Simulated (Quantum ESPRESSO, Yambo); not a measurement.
Related calculations, starting from SiC (F-43m).

Symmetry: F-43m, No. 216, cubic system. Conventional cell: a = 4.358 Å, b = 4.358 Å, c = 4.358 Å, α = 90.00°, β = 90.00°, γ = 90.00°. Nearest to Si lie 4 C at 1.89 Å. C has 4 Si at 1.89 Å nearest. Farther neighbours are not listed.

```xyz
2
Lattice="0.0000 2.1790 2.1790 2.1790 0.0000 2.1790 2.1790 2.1790 0.0000" Properties=species:S:1:pos:R:3 pbc="T T T"
Si    0.0000    0.0000    0.0000
C     1.0895    1.0895    1.0895
```

The cell and positions come from the Crystallography Open Database and are kept as given unless a step says otherwise.

Binding of the lowest exciton below the direct gap on several meshes. The term is the screened Coulomb energy of one cell of the mesh. Program: Yambo 5.3.0.

```csv
run,mesh cell's Coulomb term (eV),binding (eV)
12×12×12,0.1865,0.176
10×10×10,0.2229,0.207
6×6×6,0.3445,0.311
4×4×4,0.4199,0.370
```

Fit the values against the mesh cell's Coulomb term by a straight line and predict the withheld run, 8×8×8 (mesh cell's Coulomb term = 0.2742). How good is the prediction?

Least squares: the means are x = 0.2934 and y = 0.266 eV; Σ(x − x̄)(y − ȳ) = 0.02926 and Σ(x − x̄)² = 0.03502, so the slope is 0.8354.

binding: 0.021 +0.8354 x eV, with an r.m.s. residual of 0.001 eV. It predicts 0.250 eV; the run gave 0.251 eV, a miss of +0.001 eV, 1 % of the range of the series. The prediction is good.

The binding follows the mesh's own term while the mesh is too coarse to resolve the exciton, and levels off only beyond that, so no converged binding can be read from this line.

Limits: not at the basis limit; coarse k mesh.

Measured cost of this study's runs, whether or not they are used above (PBE, SiC, 2 atoms, cutoff 74 Ry), all on 4 MPI ranks of Arm Neoverse V1, shared host:

| program | run | k-mesh | bands | wall time |
| --- | --- | --- | --- | --- |
| Quantum ESPRESSO's pw.x | SCF | 8×8×8 | – | 2.2 s |
| Quantum ESPRESSO's pw.x | states at fixed density | 6×6×6 | 12 | 1.1 s |
| Quantum ESPRESSO's pw.x | states at fixed density | 8×8×8 | 12 | 1.5 s |
| Quantum ESPRESSO's pw.x | states at fixed density | 10×10×10 | 12 | 1.8 s |
| Quantum ESPRESSO's pw.x | states at fixed density | 12×12×12 | 12 | 2.3 s |

Each time is that of one step. Some steps read the files of earlier runs, which need not all be listed here.

[Paths, hosts, dates, memory and timing lines, banners, echoed tables and standing remarks are left out of the program output.]

[Logs are printed without paths, hosts, clocks, repeated set-up lines and the standing remarks that a program may print on its own settings, such as how far it seeks lower states.]

[Runs of the session that timed out or met a known fault of the program may be left out.]

[Hosts, paths, dates, database ids (printed as entryN), source tags and the programs' standing remarks are cut or masked in the printed files.]

[This study's Quantum ESPRESSO runs used version 7.5.]
